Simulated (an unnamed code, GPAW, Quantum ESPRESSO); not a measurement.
# Bands by layer and vacuum level of the (110) face of bcc Ba (4-atom slab), part 7 of 7

Aim: the bands that angle-resolved photoemission would see on the (110) face of bcc Ba (4-atom slab), and the vacuum level. Spin–orbit coupling is left out of the bands unless a step names it.

unnamed code, Quantum ESPRESSO 7.5 and GPAW 26.7.0; DFT, LDA, plane-wave PAW, default files, scalar-relativistic (the session's first sound run).

So far, work function, upper face (eV): 2.56 in steps 3, 4, 6 and 9.

**10. GPAW with atomic orbitals**

This step: DFT, LDA, PAW datasets of GPAW, numerical atomic orbitals (LCAO), scalar-relativistic (GPAW 26.7.0).

An atomic-orbital basis pays off in large cells; this run shows what it costs in accuracy.

run.py

```python
import json
import numpy as np
from ase import Atoms
from ase.parallel import paropen
from gpaw import GPAW, PW, FermiDirac, Mixer, MixerDif, setup_paths

atoms = Atoms(['Ba', 'Ba', 'Ba', 'Ba'],
              cell=[[4.341385, -0.0, 0.0], [-5.788514, 4.093097, 0.0], [0.0, 0.0, 24.634179]],
              scaled_positions=[[-0.0, 0.0, 0.703628], [-0.0, 0.5, 0.571947], [0.0, 0.0, 0.428053], [-0.0, 0.5, 0.296372]],
              pbc=(True, True, True))
params = dict(mode='lcao',
              xc='LDA',
              kpts={'size': (14, 14, 1), 'gamma': True},
              occupations=FermiDirac(0.05),
              nbands=-14,
              maxiter=200,
              txt='gs.txt',
              basis='dzp',
              h=0.2,
              mixer=Mixer(0.05, 8, 80))
atoms.calc = calc = GPAW(**params)
atoms.get_potential_energy()
ef = calc.get_fermi_level()
nk, ns = len(calc.get_ibz_k_points()), calc.get_number_of_spins()
out = dict(free=atoms.get_potential_energy(force_consistent=True), ef=ef, nel=calc.get_number_of_electrons(), cell=atoms.cell[:], frac=atoms.get_scaled_positions(wrap=False),
           eig=[[calc.get_eigenvalues(k, s) for k in range(nk)] for s in range(ns)], forces=atoms.get_forces(apply_constraint=False))
out['v'] = calc.get_electrostatic_potential().mean(axis=(0, 1))
out['site_potential'] = calc.get_atomic_electrostatic_potentials()
dos = calc.dos(shift_fermi_level=False)
e = ef + np.arange(-30, 12, 0.05)
out['e'], out['dos'] = e - ef, dos.raw_dos(e, width=0.15)
kpts = [[0.5, 0.0, 0.0], [0.458333, 0.0, 0.0], [0.416667, 0.0, 0.0], [0.375, 0.0, 0.0], ..., [0.025, 0.025, 0.0]]  # list cut here
bands = calc.fixed_density(kpts=kpts, symmetry='off', txt='bands.txt')
out['band_e'] = [[bands.get_eigenvalues(k, s) for k in range(len(kpts))] for s in range(ns)]
bands.write('bands.gpw', mode='all')
with paropen('out.json', 'w') as f:
    json.dump(out, f, default=lambda a: a.tolist())
```

On the command line:

```sh
OMP_NUM_THREADS=1 mpirun -n 8 gpaw python run.py > run.log
```

Numbers of over 12 decimals in the logs are rounded to 6 here.

What it wrote:

```text
__  _  _
 | _ |_)|_||  |
 |__||  | ||/\| - 26.7.0

units:  Angstrom and eV
cores:  8
OpenMP: True

Versions:

Paths:

Git-hashes:

OMP_NUM_THREADS: 1

Environment variables:
  GPAW_CPUPY:          False
  GPAW_DEBUG:          False
  GPAW_MPI_BACKEND:    cgpaw
  GPAW_MPI_OPTIONS:    None
  GPAW_NO_C_EXTENSION: False
  GPAW_NO_GPU_MPI:     False
  GPAW_TRACE:          False
  GPAW_USE_GPUS:       False

Input parameters:
  mode=LCAO(),
  basis={'default': 'dzp'},
  h=0.2,
  kpts=MonkhorstPack(size=(14, 14, 1), gamma=True),
  maxiter=200,
  mixer=Pulay(name='pulay', nmaxold=8, beta=0.05, weight=80, sigma=0.015, g_ss=None),
  nbands=-14,
  occupations=Occupations(name='fermi-dirac', width=0.05, fixmagmom=False),
  xc=XC(name='LDA')

              Ba

         Ba

              Ba

         Ba

Atoms  # Å, Bohr magnetons
|   | symbol |         x |        y |         z |    initial magnetic moments |
|---|--------|-----------|----------|-----------|-----------------------------|
| 0 |     Ba |  0.000000 | 0.000000 | 17.333298 | ( 0.0000,  0.0000,  0.0000) |
| 1 |     Ba | -2.894257 | 2.046549 | 14.089445 | ( 0.0000,  0.0000,  0.0000) |
| 2 |     Ba |  0.000000 | 0.000000 | 10.544734 | ( 0.0000,  0.0000,  0.0000) |
| 3 |     Ba | -2.894257 | 2.046549 |  7.300881 | ( 0.0000,  0.0000,  0.0000) |

Unit cell  # Å
| periodic |         x |         y |         z |   lengths |     angles |
|----------|-----------|-----------|-----------|-----------|------------|
|      yes |  4.341385 | -0.000000 |  0.000000 |  4.341385 |  90.000000 |
|      yes | -5.788514 |  4.093097 |  0.000000 |  7.089453 |  90.000000 |
|      yes |  0.000000 |  0.000000 | 24.634179 | 24.634179 | 144.735614 |

Number of symmetries: 2
Symmetry operations  # r_c * U_cc + t_c -> r_c
|   | kind |            matrix            |
|---|------|------------------------------|
| 0 |  E   |  1, 0, 0,  0, 1, 0,  0, 0, 1 |
| 1 |  C2  | -1, 0, 0,  0,-1, 0,  0, 0, 1 |

BZ-sampling:
  Number of BZ points: 196
  Number of IBZ points: 100

  Monkhorst-Pack size: [14, 14, 1]
  Monkhorst-Pack shift: [0.035714, 0.035714, 0.0]

K-points  # in reciprocal-cell coordinates
|     |                                coordinates |     weight |
|-----|--------------------------------------------|------------|
|   0 | (  0.00000000,   0.00000000,   0.00000000) | 0.00510204 |
|   1 | (  0.00000000,   0.07142857,   0.00000000) | 0.01020408 |
|   2 | (  0.00000000,   0.14285714,   0.00000000) | 0.01020408 |
|   3 | (  0.00000000,   0.21428571,   0.00000000) | 0.01020408 |
|   4 | (  0.00000000,   0.28571429,   0.00000000) | 0.01020408 |
|   5 | (  0.00000000,   0.35714286,   0.00000000) | 0.01020408 |
|   6 | (  0.00000000,   0.42857143,   0.00000000) | 0.01020408 |
|   7 | (  0.00000000,   0.50000000,   0.00000000) | 0.00510204 |
|   8 | (  0.07142857,  -0.42857143,   0.00000000) | 0.01020408 |
|   9 | (  0.07142857,  -0.35714286,   0.00000000) | 0.01020408 |
| ... |                                            |            |
[...]
basis functions: 116
Spin-components: 1 (collinear spins)
Bands:           34
Projectors:      24
Spin-degeneracy: 2
Datatype:        <class 'complex'>

  Storage: CPU
  Wave functions: 6_310_400 bytes (788_800 per core)

Parallelization:
  kpt:    8
  domain: 1
  band:   1

Density:
  Valence electrons: 40.0
  Components: 1
  Grid points: [ 12  20 124]
  Charge: 0.0  # |e|

Potential:
  Grid points: [ 12  20 124]

species:
  Ba:
    name:    Barium
    Z:       56.0
    valence: 10
    core:    46
    charge:  0.0  # [|e|]
    file:    Ba.LDA.gz
    compensation charges:
      type: gauss
      rc: 0.37  # [Å]
      lmax: 2
    cutoffs:
      filter: 2.06  # [Å]
      core: 2.33  # [Å]
    projectors
    | kind |    occ | energy [eV] | rcut [Å] |
    |------|--------|-------------|----------|
    |   5s |  2.000 |     -33.774 |    1.164 |
    |   6s |  2.000 |      -3.346 |    1.164 |
    |   5p |  6.000 |     -18.813 |    1.164 |
    |    p |        |       0.000 |    1.164 |
    |    d |        |       0.000 |    1.164 |
    |    d |        |      27.211 |    1.164 |

    LCAO basis set for Ba:
      Name: dzp
      File: Ba.dzp.basis.gz
      Number of radial functions: 11
      Number of spherical harmonics: 29
        l=0, rc=4.8906 Bohr: 5s-sz confined orbital
        l=0, rc=12.3125 Bohr: 6s-sz confined orbital
        l=1, rc=5.8125 Bohr: 5p-sz confined orbital
        l=1, rc=15.7188 Bohr: 6p-sz confined orbital
        l=2, rc=10.7812 Bohr: 5d-sz confined orbital
        l=0, rc=2.6875 Bohr: 5s-dz split-valence wave
        l=0, rc=7.6562 Bohr: 6s-dz split-valence wave
        l=1, rc=3.3281 Bohr: 5p-dz split-valence wave
        l=1, rc=9.9688 Bohr: 6p-dz split-valence wave
        l=2, rc=6.4375 Bohr: 5d-dz split-valence wave
        l=1, rc=12.3125 Bohr: p-type Gaussian polarization
      Number of RI-basis functions 0

Reference energy: -884431.094210  # eV

eigensolver:
  <gpaw.new.lcao.eigensolver.LCAOEigensolver object at 0x511ff84e0d10>
density mixing:
  Pulay-Mixer
  Linear mixing parameters: 0.05
  Old densities: 8
  Fourier metric: weight=80, sigma=0.015

occupation numbers:
  Fermi-Dirac:
    width: 0.0500  # eV

FastPoissonSolver using
[...]
| 1 |  C2  | -1, 0, 0,  0,-1, 0,  0, 0, 1 |

BZ-sampling:
  Number of BZ points: 196
  Number of IBZ points: 100

  Monkhorst-Pack size: [14, 14, 1]
  Monkhorst-Pack shift: [0.035714, 0.035714, 0.0]

K-points  # in reciprocal-cell coordinates
|     |                                coordinates |     weight |
|-----|--------------------------------------------|------------|
[...]
|   6 | (  0.00000000,   0.42857143,   0.00000000) | 0.01020408 |
|   7 | (  0.00000000,   0.50000000,   0.00000000) | 0.00510204 |
|   8 | (  0.07142857,  -0.42857143,   0.00000000) | 0.01020408 |
|   9 | (  0.07142857,  -0.35714286,   0.00000000) | 0.01020408 |
| ... |                                            |            |
|  99 | (  0.50000000,   0.50000000,   0.00000000) | 0.00510204 |

basis functions: 116
Spin-components: 1 (collinear spins)
Bands:           34
Projectors:      24
Spin-degeneracy: 2
Datatype:        <class 'complex'>

  Storage: CPU
  Wave functions: 6_310_400 bytes (788_800 per core)

Parallelization:
  kpt:    8
  domain: 1
  band:   1

Density:
  Valence electrons: 40.0
  Components: 1
  Grid points: [ 12  20 124]
  Charge: 0.0  # |e|

Potential:
  Grid points: [ 12  20 124]

species:
  Ba:
    name:    Barium
    Z:       56.0
    valence: 10
    core:    46
    charge:  0.0  # [|e|]
    file:    Ba.LDA.gz
    compensation charges:
      type: gauss
      rc: 0.37  # [Å]
      lmax: 2
    cutoffs:
      filter: 2.06  # [Å]
      core: 2.33  # [Å]
    projectors
    | kind |    occ | energy [eV] | rcut [Å] |
    |------|--------|-------------|----------|
    |   5s |  2.000 |     -33.774 |    1.164 |
    |   6s |  2.000 |      -3.346 |    1.164 |
    |   5p |  6.000 |     -18.813 |    1.164 |
    |    p |        |       0.000 |    1.164 |
    |    d |        |       0.000 |    1.164 |
    |    d |        |      27.211 |    1.164 |

    LCAO basis set for Ba:
      Name: dzp
      File: Ba.dzp.basis.gz
      Number of radial functions: 11
      Number of spherical harmonics: 29
        l=0, rc=4.8906 Bohr: 5s-sz confined orbital
        l=0, rc=12.3125 Bohr: 6s-sz confined orbital
        l=1, rc=5.8125 Bohr: 5p-sz confined orbital
        l=1, rc=15.7188 Bohr: 6p-sz confined orbital
        l=2, rc=10.7812 Bohr: 5d-sz confined orbital
        l=0, rc=2.6875 Bohr: 5s-dz split-valence wave
        l=0, rc=7.6562 Bohr: 6s-dz split-valence wave
        l=1, rc=3.3281 Bohr: 5p-dz split-valence wave
        l=1, rc=9.9688 Bohr: 6p-dz split-valence wave
        l=2, rc=6.4375 Bohr: 5d-dz split-valence wave
        l=1, rc=12.3125 Bohr: p-type Gaussian polarization
      Number of RI-basis functions 0

Reference energy: -884431.094210  # eV

eigensolver:
  <gpaw.new.lcao.eigensolver.LCAOEigensolver object at 0x511ff84d92b0>
density mixing:
  Pulay-Mixer
  Linear mixing parameters: 0.05
  Old densities: 8
  Fourier metric: weight=80, sigma=0.015

occupation numbers:
  Fermi-Dirac:
    width: 0.0500  # eV

FastPoissonSolver using
    Stencil: 8*3+1=25 point O(h^6) finite-difference Laplacian
    FFT axes: [np.int64(0), np.int64(1), np.int64(2)]
    FST axes: []

xc functional:
  name: None
interpolation: tri-quintic # 5. degree polynomial

convergence criteria:
- Maximum [total energy] change in last 3 cyles: 0.0005 eV / valence electron
- Maximum integral of absolute [dens]ity change: 0.0001 electrons / valence electron
- Maximum integral of absolute [eigenst]ate change: 4e-08 eV^2 / valence electron
maximum number of iterations: 200

SCF iterations
|iter     |      energy | eigst |  dens |
|---------|-------------|-------|-------|
|iter:   1|   -7.720004 |      c|       |
|iter:   2|   -7.325954 |      c| -1.17 |
|iter:   3|   -7.179497 |      c| -1.23 |
|iter:   4|   -6.931182 |      c| -1.29 |
|iter:   5|   -6.902406 |      c| -1.59 |
|iter:   6|   -6.863260 |      c| -1.69 |
|iter:   7|   -6.865697 |      c| -2.13 |
|iter:   8|   -6.859555c|      c| -2.08 |
|iter:   9|   -6.859462c|      c| -2.67 |
|iter:  10|   -6.859396c|      c| -2.75 |
|iter:  11|   -6.859385c|      c| -3.30 |
|iter:  12|   -6.859399c|      c| -3.53 |
|iter:  13|   -6.859400c|      c| -4.50c|

Converged in 13 steps
Energy contributions relative to reference atoms: (reference = -884431.094210)

Energy contributions:
  Kinetic:          -3.409661
  Coulomb:          10.798089
  Zero:              1.057941
  External:          0.000000
  Xc:              -15.284466
  Entropy:          -0.042605
  Spinorbit:         0.000000
  ----------------------------
  Free energy:      -6.880703
  Extrapolated:     -6.859400

dipole moment: (-35.016396, -49.520673, -0.000000)  # |e|*Ang

Fermi level: 1.771
Eigenvalues  # (at kpt = [0.000, 0.000, 0.000])
| band index |      eig [eV] | occ [0-2] |
|------------|---------------|-----------|
|          0 |       -27.414 |     2.000 |
|        ... |               |           |
|         12 |       -12.035 |     2.000 |
|         13 |       -11.969 |     2.000 |
|         14 |       -11.897 |     2.000 |
|         15 |       -11.895 |     2.000 |
|         16 |        -0.849 |     2.000 |
|         17 |        -0.394 |     2.000 |
|         18 |         0.298 |     2.000 |
|         19 |         0.745 |     2.000 |
|         20 |         2.215 |     0.000 |
[...]
|         24 |         3.047 |     0.000 |
|         25 |         3.101 |     0.000 |
|         26 |         3.437 |     0.000 |
|         27 |         3.518 |     0.000 |
|        ... |               |           |
|         33 |         4.878 |     0.000 |

No gap
No difference between direct/indirect transitions

Forces  # eV/Ang
|       x |       y |        z |
|---------|---------|----------|
| 0.00000 | 0.00000 |  0.04692 |  # Ba   0
| 0.00000 | 0.00000 | -0.25603 |  # Ba   1
| 0.00000 | 0.00000 |  0.25603 |  # Ba   2
| 0.00000 | 0.00000 | -0.04692 |  # Ba   3

  Init:     2.985  # ╸

Max RSS: 426.930  # MiB
```

Hardware: 8 MPI ranks of Arm Neoverse N1, shared host.

Numbers from this step:

| Property | Result |
| --- | --- |
| free energy | -6.881 eV |
| Fermi energy | 1.771 eV |
| work function, upper face | 2.547 eV |
| work function, lower face | 2.547 eV |
| DOS at the Fermi level | 5.156 states/eV/cell |

A(k,E), total over k along the path and E. Zero: Fermi level.

Ten even steps from '0' (0.0 eV⁻¹) to '9' (8.1 eV⁻¹), each cell a mean:
```
224323445644444355334235345544
421333233223333355422332333233
432134676432223543433345765322
455555655533433444444446556434
445776545699899555579875456899
248976544454445644675665444544
677422000122123566764321001221
531222101224554333323222112235
100022222222111221000222222232
000002111210000000000021111200
000001222100000000000012222000
000000121000000000000001210000
000000000000000000000000000000
000000000000000000000000000000
000000000000000000000000000000
000000000000000000000000000000
000000000000000000000000000000
000000000000000000000000000000
000000000000000000000000000000
000000000000000000000000000000
000000000000000000000000000000
000000000000000000000000000000
```
Columns: k along the path (Å⁻¹) from 0 to 4.72 (not evenly spaced); rows upwards: E (eV) from -7.7 to 2.97.

Peaks of A(k,E) at the labelled points: for each region the eleven nearest the zero at most, each over 6 % of that point's highest, and the highest may be left out; weight and spread sum the levels within three half widths or 0.3 eV, so near peaks share levels. Peaks of the spectral function, the first 40 of 91 rows:

| point | weight on | E (eV) | A (1/eV) | weight near the peak | rms spread of levels (eV) |
| --- | --- | --- | --- | --- | --- |
| (½,0) | total | -0.42 | 7.672 | 6 | 0.217 |
| (½,0) | total | 0.66 | 4.821 | 2 | 0.017 |
| (½,0) | total | 1.22 | 3.537 | 3 | 0.182 |
| (½,0) | total | 1.46 | 4.077 | 3 | 0.182 |
| (½,0) | total | 2.06 | 4.97 | 4 | 0.29 |
| (½,0) | total | 2.44 | 3.21 | 3 | 0.185 |
| (½,0) | top | -0.4 | 1.783 | 1.488 | 0.22 |
| (½,0) | top | 0.66 | 1.023 | 0.395 | 0.017 |
| (½,0) | top | 1.46 | 1.546 | 1.121 | 0.175 |
| (½,0) | top | 2.06 | 1.628 | 1.308 | 0.288 |
| (½,0) | top | 2.44 | 0.932 | 0.944 | 0.179 |
| (½,0) | middle | -0.42 | 1.73 | 1.208 | 0.195 |
| (½,0) | middle | 0.66 | 1.635 | 0.739 | 0.017 |
| (½,0) | middle | 1.18 | 0.413 | 0.129 | 0.117 |
| (½,0) | middle | 1.64 | 0.465 | 0.379 | 0.226 |
| (½,0) | middle | 2.06 | 0.981 | 0.83 | 0.275 |
| (½,0) | middle | 2.44 | 0.893 | 0.719 | 0.197 |
| (½,0) | middle | 2.96 | 0.826 | 0.414 | 0.081 |
| Γ | total | -2.62 | 2.426 | 1 | 0 |
| Γ | total | -2.16 | 2.511 | 1 | 0 |
| Γ | total | -1.46 | 2.549 | 2 | 0.223 |
| Γ | total | -1.04 | 2.516 | 2 | 0.223 |
| Γ | total | 0.5 | 6.356 | 4 | 0.119 |
| Γ | total | 1.32 | 5.484 | 5 | 0.207 |
| Γ | total | 1.74 | 7.903 | 5 | 0.187 |
| Γ | total | 2.22 | 3.437 | 2 | 0.178 |
| Γ | total | 2.78 | 3.47 | 3 | 0.148 |
| Γ | top | -2.6 | 0.513 | 0.571 | 0.215 |
| Γ | top | -2.16 | 0.896 | 0.379 | 0 |
| Γ | top | -1.48 | 0.769 | 0.316 | 0 |
| Γ | top | -1.04 | 0.423 | 0.454 | 0.206 |
| Γ | top | 0.48 | 2.456 | 1.527 | 0.122 |
| Γ | top | 1.32 | 1.135 | 0.96 | 0.196 |
| Γ | top | 1.74 | 1.631 | 1.075 | 0.198 |
| Γ | top | 2.24 | 1.082 | 0.58 | 0.174 |
| Γ | top | 2.8 | 1.333 | 1.221 | 0.145 |
| Γ | middle | -2.62 | 0.666 | 0.301 | 0 |
| Γ | middle | -1.46 | 0.617 | 0.511 | 0.223 |
| Γ | middle | -1.04 | 0.626 | 0.511 | 0.223 |
| Γ | middle | 0.6 | 0.636 | 0.298 | 0.085 |

From the Fermi level. Planar mean, electrostatic potential against z:

| z (Å) | planar mean, electrostatic potential (eV) |
| --- | --- |
| 0.0 | 2.55 |
| 0.5 | 2.55 |
| 1.0 | 2.55 |
| 1.5 | 2.55 |
| 2.0 | 2.55 |
| 2.5 | 2.55 |
| 3.0 | 2.54 |
| 3.5 | 2.52 |
| 4.0 | 2.48 |
| 4.5 | 2.36 |
| 5.0 | 2.10 |
| 5.5 | 1.51 |
| 6.0 | 0.166 |
| 6.5 | -3.57 |
| 7.0 | -13.6 |
| 7.5 | -15.7 |
| 8.0 | -4.63 |
| 8.5 | 0.160 |
| 9.0 | 1.07 |
| 9.5 | -0.650 |
| 10.0 | -7.48 |
| 10.5 | -17.4 |
| 11.0 | -9.58 |
| 11.5 | -1.35 |
| 12.0 | 1.24 |
| 12.5 | 1.49 |
| 13.0 | -0.304 |
| 13.5 | -6.55 |
| 14.0 | -17.2 |
| 14.5 | -10.6 |
| 15.0 | -1.75 |
| 15.5 | 0.905 |
| 16.0 | 0.674 |
| 16.5 | -2.70 |
| 17.0 | -12.7 |
| 17.5 | -16.4 |
| 18.0 | -5.55 |
| 18.5 | -0.461 |
| 19.0 | 1.25 |
| 19.5 | 1.98 |
| 20.0 | 2.31 |
| 20.5 | 2.45 |
| 21.0 | 2.51 |
| 21.5 | 2.54 |
| 22.0 | 2.54 |
| 22.5 | 2.55 |
| 23.0 | 2.55 |
| 23.5 | 2.55 |
| 24.0 | 2.55 |
| 24.5 | 2.55 |

The DOS has structure finer than the step of the table below, so its rows give means over 0.5 eV, whole bins alone (the curve runs from -15.9 to 1.7 eV). Peaks (eV: height): -14.40: 28.9, -13.90: 30.4, 0.60: 16.2.

The DOS by E, zero at the Fermi level; means over each step:

E (eV), DOS (states/eV/cell) and a bar:
```
    -15.5        0.0 
    -15.0        0.1 
    -14.5       16.2 ##################
    -14.0       26.3 ##############################
    -13.5        5.5 ######
    -13.0        0.0 
    -12.5        0.0 
    -12.0        0.0 
    -11.5        0.0 
    -11.0        0.0 
    -10.5        0.0 
    -10.0        0.0 
     -9.5        0.0 
     -9.0        0.0 
     -8.5        0.0 
     -8.0        0.0 
     -7.5        0.0 
     -7.0        0.0 
     -6.5        0.0 
     -6.0        0.0 
     -5.5        0.0 
     -5.0        0.0 
     -4.5        0.0 
     -4.0        0.0 
     -3.5        0.0 
     -3.0        0.0 
     -2.5        0.4 
     -2.0        1.0 #
     -1.5        1.6 ##
     -1.0        3.6 ####
     -0.5        6.2 #######
      0.0        5.8 #######
      0.5       12.8 ###############
      1.0       11.8 #############
```

Levels are drawn here with a half width of 0.15 eV, so heights of A(k,E) don't compare between steps with other widths.

**11. One cell, several programs**

Same cell, functional and SCF mesh; potentials, basis and cutoffs are each program's own. Levels count from each run's own zero. The LCAO run uses a double-zeta polarised basis, which isn't converged: its levels can miss those of plane waves by tenths of an eV or more, filled ones included.

| quantity | unnamed code | QE | GPAW | GPAW LCAO |
| --- | --- | --- | --- | --- |
| work function, upper face (eV) | 2.56 | 2.56 | 2.56 | 2.55 |
| level at (½,0) (eV) | -0.43 | -0.43 | -0.44 | -0.45 |
| level at (½,0) (eV) | -0.39 | -0.39 | -0.40 | -0.40 |
| level at (½,0) (eV) | -0.33 | -0.33 | -0.33 | -0.33 |
| level at (½,0) (eV) | -0.08 | -0.08 | -0.09 | -0.09 |
| level at Γ (eV) | 0.41 | 0.42 | 0.42 | 0.44 |
| level at Γ (eV) | 0.45 | 0.45 | 0.45 | 0.44 |
| level at Γ (eV) | 0.60 | 0.60 | 0.59 | 0.59 |
| level at Γ (eV) | 0.74 | 0.74 | 0.74 | 0.74 |
| level at (0,½) (eV) | -0.81 | -0.81 | -0.82 | -0.83 |
| level at (0,½) (eV) | -0.54 | -0.54 | -0.55 | -0.55 |
| level at (0,½) (eV) | 0.52 | 0.52 | 0.52 | 0.52 |
| level at (0,½) (eV) | 0.69 | 0.69 | 0.69 | 0.69 |

**12. Outcome**

```yaml
work_function: 2.56 eV
```

In words: The Fermi level of the (110) face of bcc Ba (4-atom slab) lies 2.56 eV below the vacuum. At 21.2 eV the valence spectrum has its highest listed peak within 10.8 eV at 0.2 eV (Ba 5d*). At 1486.7 eV the valence spectrum has its highest listed peak within 13 eV at 0.3 eV (Ba 5d*), and the deeper Ba 5p line at 14.1 eV is higher still (without the spin–orbit splitting that a measurement shows). The shell named is the one with most of the intensity, cross sections included, not always the one with most states there. The plane-wave programs agree on the work function, upper face to 0.01 eV. Over the 12 levels in this table, those of QE differ from the unnamed code's by 0.001 eV on average and 0.002 eV at most, matching each to the nearest level within 0.3 eV. Over the 12 levels in this table, those of GPAW differ from the unnamed code's by 0.004 eV on average and 0.008 eV at most, matching each to the nearest level within 0.3 eV. Over the 12 levels in this table, those of GPAW LCAO differ from the unnamed code's by 0.009 eV on average and 0.029 eV at most, matching each to the nearest level within 0.3 eV. Small or evenly spaced maxima in the DOS and spectra can be ripples of the k-mesh or the slab's few quantum-well levels. Spin–orbit coupling is left out, which matters for the heavy atoms here. The slab's own atoms span 10.0 Å, so bulk bands appear as a few quantum-well levels, and states of the two faces can mix.

[Logs are printed without paths, hosts, clocks, repeated set-up lines and the standing remarks that a program may print on its own settings, such as how far it seeks lower states.]

[Hosts, paths, dates, database ids (printed as entryN), source tags and the programs' standing remarks are cut or masked in the printed files.]

[Maps of the electrostatic potential energy from the unnamed code leave out the sawtooth potential of an applied field or a dipole correction, so their vacuum need not be flat; work functions include it.]
